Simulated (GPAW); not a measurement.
**SnS2: G0W0 on several meshes in GPAW**

Aim: the GW shift of SnS2 against the k mesh.

Program: GPAW 26.7.0. Level of theory: PBE and many-body steps on it, plane waves. Results are calculated unless marked as measured.

This is a report of a sequence of runs, with most program output left out.

The database entry behind the starting cell differs from later determinations by our own check (c about 0.5 % short), so it need not match the best structure at ambient conditions.

### Step 1. Set-up

The cell holds 3 atoms: 1 Sn and 2 S. Its edges and angles: a = 3.639 Å, b = 3.639 Å, c = 13.900 Å, α = 90.0°, β = 90.0°, γ = 120.0°. It derives from SnS2. Vacuum lies along c.

Structure file:

```
Sn S
1.0
     3.63900    0.00000    0.00000
    -1.81950    3.15147    0.00000
     0.00000    0.00000   13.90000
Sn S
1 2
Direct
  0.00000 0.00000 0.50000
  0.33333 0.66667 0.60554
  0.66667 0.33333 0.39446
```

### Step 2. Empty states on the mesh, 9×9×1 mesh, 269 bands

This step: GPAW 26.7.0; DFT, PBE, plane waves, PAW.

The sums over transitions need many empty states on a uniform mesh; this step solves for them.

run.py

```python
import json
import numpy as np
from gpaw.mpi import world
from gpaw import GPAW

calc = GPAW('gs.gpw').fixed_density(kpts={'size': (9, 9, 1), 'gamma': True},
    parallel={'domain': 1, 'band': 1},
    txt='nscf.txt')
calc.diagonalize_full_hamiltonian(nbands=269)
calc.write('full.gpw', mode='all')
res = {}
kpts = calc.get_ibz_k_points()
res['kpts'] = kpts
res['eigenvalues'] = [calc.get_eigenvalues(kpt=k) for k in range(len(kpts))]
res['n_electrons'] = calc.get_number_of_electrons()

if world.rank == 0:
    with open('result.json', 'w') as f:
        json.dump(res, f, default=lambda x: x.tolist())
```

Started as:

```bash
$ mpirun -n 4 gpaw python run.py
```

The job ended after 2.2 min (4 MPI ranks of Arm Neoverse V1, shared host; peak memory 4.6 GiB; 8.9 min of CPU time).

This step gave:

- gap: 1.714 eV
- k of the valence top: 0.1111, 0, 0
- k of the conduction bottom: 0.4444, 0, 0
- least direct gap: 1.959 eV
- k points computed: 12
- lowest point of the top converged band, above the valence top: 77.4833 eV

On this mesh the gap is 1.714 eV.

### Step 3. 9×9×1

Now the one-shot GW correction: screening in the RPA, then the self-energy of the levels asked for.

This step: G0W0 on PBE, plane waves, PAW.

run.py

```python
import json
import numpy as np
from gpaw.mpi import world
from gpaw.response.g0w0 import G0W0

gw = G0W0('full.gpw',
    filename='gw',
    kpts=[0, 1, 9],
    bands=(11, 15),
    ecut=48,
    nbands=120,
    truncation='2D',
    integrate_gamma='sphere',
    q0_correction=True,
    frequencies={'type': 'nonlinear', 'domega0': 0.15, 'omega2': 15.0},
    eta=0.1,
    nblocksmax=True)
gw.calculate()
res = {mode: {k: v for k, v in r.items() if k != 'sigma_eskwn'}
       for mode, r in gw.all_results.items()}

if world.rank == 0:
    with open('result.json', 'w') as f:
        json.dump(res, f, default=lambda x: x.tolist())
```

Started as:

```bash
$ mpirun -n 4 gpaw python run.py
```

Wall time 2.7 min (4 MPI ranks); peak memory 1.9 GiB.

This step gave:

| Item | Value |
| --- | --- |
| G0W0 gap on the points computed | 3.227 eV |
| least direct G0W0 gap on the computed points | 3.538 eV |
| Z at the valence top | 0.7501 |
| Z at the conduction bottom | 0.7799 |
| starting gap on the mesh | 1.714 eV |
| k of the valence top | 0.1111, 0, 0 |
| k of the conduction bottom | 0.4444, 0, 0 |

The gap on the mesh goes from 1.71 eV to 3.23 eV, a correction of +1.51 eV.

### Step 4. Empty states on the mesh, 6×6×1 mesh, 130 bands

This step: DFT, PBE, plane waves, PAW.

run.py

```python
import json
import numpy as np
from gpaw.mpi import world
from gpaw import GPAW

calc = GPAW('gs.gpw').fixed_density(kpts={'size': (6, 6, 1), 'gamma': True},
    nbands=151,
    convergence={'bands': 130},
    update_fermi_level=True,
    txt='nscf.txt')
calc.write('full.gpw', mode='all')
res = {}
kpts = calc.get_ibz_k_points()
res['kpts'] = kpts
res['eigenvalues'] = [calc.get_eigenvalues(kpt=k) for k in range(len(kpts))]
res['n_electrons'] = calc.get_number_of_electrons()

if world.rank == 0:
    with open('result.json', 'w') as f:
        json.dump(res, f, default=lambda x: x.tolist())
```

Started as:

```bash
$ mpirun -n 4 gpaw python run.py
```

Run time: 40 s. Hardware: 4 MPI ranks; peak memory 0.88 GiB.

This step gave:

```
gap                                                           : 1.651 eV
k of the valence top                                          : 0.1667, 0, 0
k of the conduction bottom                                    : 0.5, 0.5, 0
least direct gap                                              : 1.910 eV
k points computed                                             : 7
lowest point of the top converged band, above the valence top : 45.93 eV
```

On this mesh the gap is 1.651 eV.

### Step 5. 6×6×1

This step: G0W0 on PBE, plane waves, PAW.

run.py

```python
import json
import numpy as np
from gpaw.mpi import world
from gpaw.response.g0w0 import G0W0

gw = G0W0('full.gpw',
    filename='gw',
    kpts=[0, 1, 6],
    bands=(11, 15),
    ecut=48,
    nbands=120,
    truncation='2D',
    integrate_gamma='sphere',
    q0_correction=True,
    frequencies={'type': 'nonlinear', 'domega0': 0.15, 'omega2': 15.0},
    eta=0.1,
    nblocksmax=True)
gw.calculate()
res = {mode: {k: v for k, v in r.items() if k != 'sigma_eskwn'}
       for mode, r in gw.all_results.items()}

if world.rank == 0:
    with open('result.json', 'w') as f:
        json.dump(res, f, default=lambda x: x.tolist())
```

Started as:

```bash
$ mpirun -n 4 gpaw python run.py
```

Run time: 49 s. Hardware: 4 MPI ranks; peak memory 1.4 GiB; 3.3 min of CPU time.

This step gave:

| Quantity | Value |
| --- | --- |
| G0W0 gap on the points computed | 3.193 eV |
| least direct G0W0 gap on the computed points | 3.512 eV |
| Z at the valence top | 0.7490 |
| Z at the conduction bottom | 0.7767 |
| starting gap on the mesh | 1.651 eV |
| k of the valence top | 0.1667, 0, 0 |
| k of the conduction bottom | 0.5, 0.5, 0 |

Against G0W0 in GPAW (9×9×1 mesh, 120 bands, screening to 48 eV, full frequency, Hilbert transform), the gap moves by −0.035 eV.

### Step 6. Side by side

Times are wall times on 4 MPI ranks of Arm Neoverse V1, shared host, good to a factor of about two.

| run | mesh | bands | screening cutoff (eV) | DFT gap (eV) | gap on the mesh (eV) | direct (eV) | time |
| --- | --- | --- | --- | --- | --- | --- | --- |
| 9×9×1 | 9×9×1 | 120 | 48 | 1.714 | 3.227 | 3.538 | 2.7 min |
| 6×6×1 | 6×6×1 | 120 | 48 | 1.651 | 3.193 | 3.512 | 49 s |

### Step 7. Summary of results

- 9×9×1: 3.227 eV
- 6×6×1: 3.193 eV
- known limits: not at the basis limit; no spin-orbit coupling

What this shows: 6×6×1: −0.035 eV against 9×9×1, −0.063 eV of it in the start. Bands and cutoff are finite, so the gap is not at the basis limit. The miss can reach some tenths of an eV and take either sign; the mesh is an error of its own. These stock PAW sets were not made for GW. In the G0W0 runs levels were corrected at 3 k points alone, so a gap called «on the mesh» is the least over those, and an edge elsewhere would be missed. A denser mesh or path gives a starting gap of 1.65 eV: the GW mesh misses a band edge, so its gaps are not the fundamental one. The many-body steps are scalar-relativistic: spin-orbit coupling is not in them.

[Paths, hosts, dates, memory and timing lines, banners, echoed tables and standing remarks are left out of the program output.]

[Logs are printed without paths, hosts, clocks, repeated set-up lines and the standing remarks that a program may print on its own settings, such as how far it seeks lower states.]

[Runs of the session that timed out or met a known fault of the program may be left out.]

[Hosts, paths, dates, database ids (printed as entryN), source tags and the programs' standing remarks are cut or masked in the printed files.]
